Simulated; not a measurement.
# Angle-resolved view of trilayer T-MgBr2, part 3 of 3

How far below the vacuum do the levels of trilayer T-MgBr2 lie, and where along the normal do they sit?

DFT, PBEsol, plane-wave PAW, default files, scalar-relativistic.

So far: Set-up; Relaxation; Layer-resolved bands, DOS and potential.

## (3) Layer-resolved bands, DOS and potential (continued)

The intensity has structure finer than the step of the table below, so its rows give means over 1 eV, whole bins alone (the curve runs from -15.7 to 1.38 eV). Peaks (eV: height): Br K-beta valence -1.0: 99.9; Br K-beta valence, E along x -1.1: 99.2; Br K-beta valence, E along y -1.1: 99.2; Br K-beta valence, E along z -0.9: 102; Br L3-N1 -13.2: 100.0.

Shapes are the site's partial DOS without matrix elements, which overweights lines from ligand s bands. Intensity against emission energy less the core level's binding energy, zero at the valence-band maximum; means over each step; values in % of the unpolarised maximum:

| emission energy less the core level's binding energy (eV) | Br K-beta valence | Br K-beta valence, E along x | Br K-beta valence, E along y | Br K-beta valence, E along z | Br L3-N1 | Mg L2,3 |
| --- | --- | --- | --- | --- | --- | --- |
| -15 | 1.48 | 1.45 | 1.45 | 1.55 | 30.2 | 4.99 |
| -14 | 1.78 | 1.73 | 1.73 | 1.89 | 69.6 | 20.1 |
| -13 | 2.09 | 2.04 | 2.04 | 2.21 | 92.1 | 18.3 |
| -12 | 2.42 | 2.38 | 2.38 | 2.48 | 48.4 | 4.47 |
| -11 | 2.87 | 2.86 | 2.86 | 2.89 | 20.8 | 1.65 |
| -10 | 3.56 | 3.57 | 3.57 | 3.53 | 10.8 | 0.894 |
| -9 | 4.58 | 4.61 | 4.61 | 4.51 | 6.51 | 0.613 |
| -8 | 6.16 | 6.22 | 6.22 | 6.03 | 4.36 | 0.514 |
| -7 | 8.76 | 8.87 | 8.87 | 8.54 | 3.17 | 0.539 |
| -6 | 13.5 | 13.7 | 13.7 | 13.0 | 2.49 | 0.762 |
| -5 | 22.9 | 23.4 | 23.4 | 22.1 | 2.26 | 1.76 |
| -4 | 41.9 | 42.8 | 42.8 | 40.3 | 3.07 | 22.5 |
| -3 | 67.2 | 68.4 | 68.4 | 64.8 | 4.39 | 64.8 |
| -2 | 87.9 | 89.0 | 89.0 | 85.8 | 2.67 | 9.62 |
| -1 | 98.0 | 97.0 | 97.0 | 100 | 1.76 | 4.97 |
| 0 | 73.9 | 71.6 | 71.6 | 78.4 | 1.14 | 1.02 |

Sums over each group's atoms; left-over states aren't shared out by site. Site centres, by row:

| group | element | shell | occupied states | centre of occupied part (eV) | centre up to the window's top (eV) |
| --- | --- | --- | --- | --- | --- |
| layer 1 | Br | 4s | 1.933 | -12.92 | -12.37 |
| layer 1 | Br | 4p | 5.67 | -1.526 | -1.201 |
| layer 2 | Mg | 3s | 0.5999 | -6.729 | 1.778 |
| layer 3 | Br | 4s | 1.934 | -12.95 | -12.39 |
| layer 3 | Br | 4p | 5.668 | -1.585 | -1.266 |
| middle | Mg | 3s | 0.6011 | -6.756 | 1.761 |
| other layers | Br | 4s | 7.734 | -12.94 | -12.38 |
| other layers | Br | 4p | 22.68 | -1.572 | -1.252 |
| other layers | Mg | 3s | 0.5999 | -6.729 | 1.778 |

The broadened DOS, unweighted empty DOS by E, zero at the valence-band maximum; read off at these points:

| E (eV) | broadened DOS, unweighted empty DOS (states/eV/cell) |
| --- | --- |
| -0.97 | 0 |
| -0.67 | 0 |
| -0.37 | 0 |
| -0.07 | 0 |
| 0.03 | 0 |
| 0.23 | 0 |
| 0.43 | 0 |
| 0.73 | 0 |
| 1.03 | 0 |
| 1.33 | 0 |
| 1.63 | 0 |
| 1.93 | 0 |
| 2.23 | 0 |
| 2.53 | 0 |
| 2.83 | 0 |
| 3.13 | 0 |
| 3.33 | 0 |
| 3.63 | 5.2e-5 |
| 3.93 | 0.00148 |
| 4.23 | 0.0157 |
| 4.53 | 0.0816 |
| 4.83 | 0.270 |
| 5.13 | 0.866 |
| 5.43 | 2.31 |
| 5.73 | 4.18 |
| 6.03 | 5.96 |
| 6.23 | 6.52 |
| 6.53 | 6.18 |
| 6.83 | 5.92 |
| 7.13 | 6.62 |
| 7.43 | 7.75 |

The spectra weight each projected shell by its atomic cross section (Dirac–Hartree–Slater) and angular factor, for linear light with the analyser at 0° from the polarisation. Broadening, on top of any smearing of the DOS itself: a Gaussian of 0.6 eV and a Lorentzian of 0.1 eV plus 0.08 times the binding energy (full widths), Fermi edge at 20 K. Each atom is damped by exp[−depth/(λ cos θ)], θ = 0° from the normal, λ from the universal curve. Curves are cut 10 eV under the photon energy, above any shell that the free atom's threshold puts out of reach, or at the lower edge of the window: 11.2 eV at 21.2 eV, 15.7 eV at 40.8 eV, 15.7 eV at 1486.7 eV and 15.7 eV at 5414.7 eV. A star in tables and legends marks shells that hold the states left over by the projection (1.2 % of the filled ones), a stand-in for orbitals that the files don't project on. Dipole terms alone, which is rough above 3 keV; no background, satellites or final-state effects.

How the area divides among the shells (%):

| shell | 21.2 eV | 40.8 eV | 1486.7 eV | 5414.7 eV |
| --- | --- | --- | --- | --- |
| Br 4s | 0.0 | 10.4 | 35.5 | 56.8 |
| Br 4p | 99.8 | 87.2 | 63.7 | 42.6 |
| Mg 3s | 0.1 | 2.2 | 0.8 | 0.6 |

Cross sections used, in Mb an electron:

| shell | 21.2 eV | 40.8 eV | 1486.7 eV | 5414.7 eV |
| --- | --- | --- | --- | --- |
| Br 4s | - | 0.062 | 0.0013 | 9.5e-5 |
| Br 4p | 3.2 | 0.20 | 8.7e-4 | 3.2e-5 |
| Mg 3s | 0.12 | 0.085 | 1.8e-4 | 6.3e-6 |

Regions along c: top from 20.6 to 26.9 Å, middle from 13.1 to 17.6 Å.

States with weight above 0.08 nearest the zero at K of the zone, within the window kept, -3.7 to 7.7 eV (levels that the program groups as degenerate share a row):

| E (eV) | weight, total | weight, top | weight, middle |
| --- | --- | --- | --- |
| -3.04 | 1.00 | 0.20 | 0.37 |
| -2.83 | 2.00 | 0.19 | 1.01 |
| -2.64 | 2.00 | 0.54 | 0.07 |
| -2.46 | 2.00 | 0.47 | 0.73 |
| -2.14 | 1.00 | 0.16 | 0.47 |
| -1.97 | 1.00 | 0.27 | 0.01 |
| -1.83 | 1.00 | 0.13 | 0.45 |
| -1.11 | 2.00 | 0.36 | 0.73 |
| -0.81 | 2.00 | 0.59 | 0.05 |
| -0.54 | 2.00 | 0.27 | 0.82 |

States with weight above 0.08 nearest the zero at Γ of the zone, within the window kept, -3.7 to 7.7 eV (levels that the program groups as degenerate share a row):

| E (eV) | weight, total | weight, top | weight, middle |
| --- | --- | --- | --- |
| -2.82 | 1.00 | 0.23 | 0.35 |
| -1.22 | 1.00 | 0.20 | 0.30 |
| -0.62 | 1.00 | 0.29 | 0.04 |
| -0.47 | 2.00 | 0.12 | 1.25 |
| -0.41 | 2.00 | 0.46 | 0.05 |
| -0.36 | 2.00 | 0.39 | 0.63 |
| -0.12 | 2.00 | 0.32 | 1.12 |
| -0.06 | 2.00 | 0.58 | 0.03 |
| -0.05 | 1.00 | 0.14 | 0.39 |
| -0.03 | 2.00 | 0.32 | 0.72 |

States with weight above 0.08 nearest the zero at M of the zone, within the window kept, -3.7 to 7.7 eV (levels that the program groups as degenerate share a row):

| E (eV) | weight, total | weight, top | weight, middle |
| --- | --- | --- | --- |
| -1.33 | 1.00 | 0.08 | 0.58 |
| -1.23 | 1.00 | 0.26 | 0.02 |
| -1.15 | 1.00 | 0.20 | 0.36 |
| -1.14 | 1.00 | 0.24 | 0.30 |
| -0.81 | 1.00 | 0.20 | 0.20 |
| -0.70 | 1.00 | 0.25 | 0.10 |
| -0.70 | 1.00 | 0.13 | 0.49 |
| -0.66 | 1.00 | 0.17 | 0.48 |
| -0.53 | 1.00 | 0.27 | 0.02 |
| -0.45 | 1.00 | 0.12 | 0.44 |

The largest force component on a free atom is 0.053 eV/Å, a little over the usual target of 0.03 eV/Å.

## (4) Outcome

- ionisation potential: 7.23 eV
- electron affinity (Kohn–Sham): 2.66 eV

**Reading.** The valence top of trilayer T-MgBr2 lies 7.23 eV below the vacuum and the lowest empty level 2.66 eV. The gap on the path is indirect, from a point between K and Γ to Γ. At 21.2 eV the valence spectrum has its highest listed peaks within 10.8 eV at 0.6 eV (Br 4p) and 2.9 eV (Br 4p). At 1486.7 eV the valence spectrum has its highest listed peaks within 13 eV at 0.6 eV (Br 4p) and 3.0 eV (Br 4p). The shell named is the one with most of the intensity, cross sections included, not always the one with most states there. In the main run, from 1486.7 eV towards hard X-rays the Br 4s share grows by 21 points, as its cross section falls more slowly with photon energy than those of the shells it gains on. The affinity uses the Kohn–Sham gap, which is too small, so the true affinity is lower and the true ionisation potential usually higher.

Measured cost of the runs behind these results (MgBr2, 9 atoms, cutoff 420 eV), all on 4 threads of AMD EPYC 9R14 (Zen 4), shared host:

| run | level | k-mesh | wall time |
| --- | --- | --- | --- |
| cell relaxation | PBEsol+D3(BJ) | 6×6×1 | 5.9 s |
| SCF, states at listed k-points, fields at the nuclei and DOS | PBEsol | 12×12×1 | 10 s |

[Hosts, paths, dates, database ids (printed as entryN), source tags and the programs' standing remarks are cut or masked in the printed files.]

[Maps of the electrostatic potential energy from the program leave out the sawtooth potential of an applied field or a dipole correction, so their vacuum need not be flat; work functions include it.]
